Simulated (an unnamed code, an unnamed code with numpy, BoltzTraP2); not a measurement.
# AcClO: Seebeck coefficient, 400 K against p-type doping, fitted and tested on a withheld row

The database entry behind the starting cell is an old determination (1949), so it need not match the best structure at ambient conditions.

System: AcClO, 2 Ac, 2 Cl and 2 O in the cell, space group P4/nmm. Cell as run: a = 4.250, b = 4.250, c = 7.080 Å, angles 90.0, 90.0, 90.0°, 6 atoms. From the study “Band extrema and thermoelectric coefficients of AcClO”.

Method: DFT LDA, scalar-relativistic, plane waves, PAW (unnamed code). Settings shared by all rows: cutoff 590 eV, Gaussian occupations. Semilocal functionals usually give gaps that are too small, and light masses that are too light along with them. Spin–orbit coupling is left out, which can shift and split bands of the heavier elements. The cell is held at the given size, where this functional leaves a pressure of -4.0 GPa; gaps, masses and elastic constants belong to that cell.

Boltzmann transport in rigid bands with a constant relaxation time, without phonon drag. Mean of the diagonal.

Results; the value marked ? is withheld:

```csv
p-type doping (cm⁻³),"Seebeck coefficient, 400 K (μV/K)"
1.000e17,1014.7
1.000e18,816.3
3.000e18,721.7
1.000e19,617.9
3.000e19,523.3
1.000e20,419.5
3.000e20,?
1.000e21,221.4
```

**Question.** Fit the rows given and predict the Seebeck coefficient, 400 K at p-type doping = 3.000e20 cm⁻³.

**Law.** For a non-degenerate semiconductor the Seebeck coefficient moves by (k/e) ln 10 = 198 μV/K for each decade of carriers, a straight line in log10 n. Only rows with |S| over 200 μV/K (a picked bound, near the onset of degeneracy) and past any maximum of |S| are used. In symbols, S = c0 + c1 log10 n, with Seebeck coefficient, 400 K in μV/K.

**Fit.** Least squares on 7 rows: the means are 18.9934 for log10 n and 619.257 for the value; the sums about the means are Sxx = 10.5008 and Sxy = -2082.75. So c1 = Sxy/Sxx = -198.343 and c0 = 619.257 − c1 × 18.9934 = 4386.47.

```csv
p-type doping (cm⁻³),log10 n,computed,fit,computed − fit
1.000e17,17,1014.7,1014.64,0.06
1.000e18,18,816.3,816.30,0.00
3.000e18,18.477,721.7,721.69,0.01
1.000e19,19,617.9,617.95,-0.05
3.000e19,19.477,523.3,523.34,-0.04
1.000e20,20,419.5,419.61,-0.11
1.000e21,21,221.4,221.27,0.13
```

The slope is -198 μV/K a decade, 100 % of the non-degenerate 198.

**Prediction.** At p-type doping = 3.000e20 cm⁻³, log10 n = 20.477, so the law predicts 325.00 μV/K. The computed value is 325.0 μV/K, within one unit of its last digit of the prediction. The row lies between fitted rows, so this is an interpolation. The miss is of the size of the rounding of the printed values.

Wall times in the study that this comes from, which may hold more runs than are used here (unnamed code, LDA, AcClO, 6 atoms, cutoff 590 eV), all on 4 threads of Arm Neoverse V2, shared host:

| run | k-mesh | dense mesh | runs | wall time |
| --- | --- | --- | --- | --- |
| SCF | 4×4×4 | – | 1 | 2.9 s |
| relaxation of atoms | 6×6×4 | – | 1 | 23 s |
| SCF, dense-mesh levels and bands, from a saved state | 6×6×4 | 10×10×6 | 1 | 15 s |
| SCF and states at listed k-points, from a saved state | 6×6×4 | – | 3 | 6.6 to 18 s each |

Each time is that of one step. Some steps read the files of earlier runs, which need not all be listed here.

[Launcher and loader lines and one remark on files are left out of these logs.]

[Logs are printed without paths, hosts, clocks, repeated set-up lines and the standing remarks that a program may print on its own settings, such as how far it seeks lower states.]

[Hosts, paths, dates, database ids (printed as entryN), source tags and the programs' standing remarks are cut or masked in the printed files.]
